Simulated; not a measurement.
The system is MnS (Browneite), space group F-43m.

```
Mn S
1.0
     0.00000    2.80000    2.80000
     5.60000    0.00000    5.60000
     5.60000    2.80000    2.80000
Mn S
2 2
Direct
  0.00000 0.00000 0.00000
  0.00000 0.50000 0.00000
  0.25000 0.00000 0.25000
  0.25000 0.50000 0.25000
```

Level of theory: PBEsol with U = 4 eV on Mn d; plane-wave spin-polarised DFT, collinear, PAW, self-consistent single point; PAW set soft_1. Settings: cutoff 420 eV, 8×4×8 k-mesh, Fermi-Dirac occupations, smearing width 0.05 eV, search for lower states off, initial order antiferro q=(0,1/2,1/2) +-, supercell matrix ([1, 0, 0], [0, 2, 0], [0, 1, 1]), start orbitals matrices of the lowest run so far, PAW set soft 1, starting moments 4.5 -4.5 0 0 μB. Functional: PBEsol with U = 4 eV on Mn d. The cell is a database entry; whether it is the phase that this substance takes at low temperature was not checked, so the results belong to this structure alone. The program's own search for lower states was off in the run that this rests on.

Q: Predict the site moment.

Opposed moments of equal size cancel, so the cell has no net moment. Symmetry leaves 2 kinds of site among the 4 atoms, and equivalent atoms carry values of equal size. Of the site moment by atom, the largest in size is 4.27 μB, on Mn1.

Site moment by atom:

| atom | site moment (μB) |
| --- | --- |
| Mn1 | 4.27 |
| Mn2 | -4.27 |
| S3 | 0.00 |
| S4 | 0.00 |

Cost of the run (SCF, PBEsol+U, spin-polarised, MnS, 4 atoms, k-mesh 8×4×8, cutoff 420 eV): 3.3 s of wall time on 4 threads of Arm Neoverse V2, shared host.

[Logs and program files are shortened in this print: banners, set-up blocks, solver, clock and traceback lines can be left out without a mark of their own.]

[Logs are printed without paths, hosts, clocks, repeated set-up lines and the standing remarks that a program may print on its own settings, such as how far it seeks lower states.]

[Hosts, paths, dates, database ids (printed as entryN), source tags and the programs' standing remarks are cut or masked in the printed files.]

[Where a cell is said to come from a database of computed structures, the database is the Materials Project.]
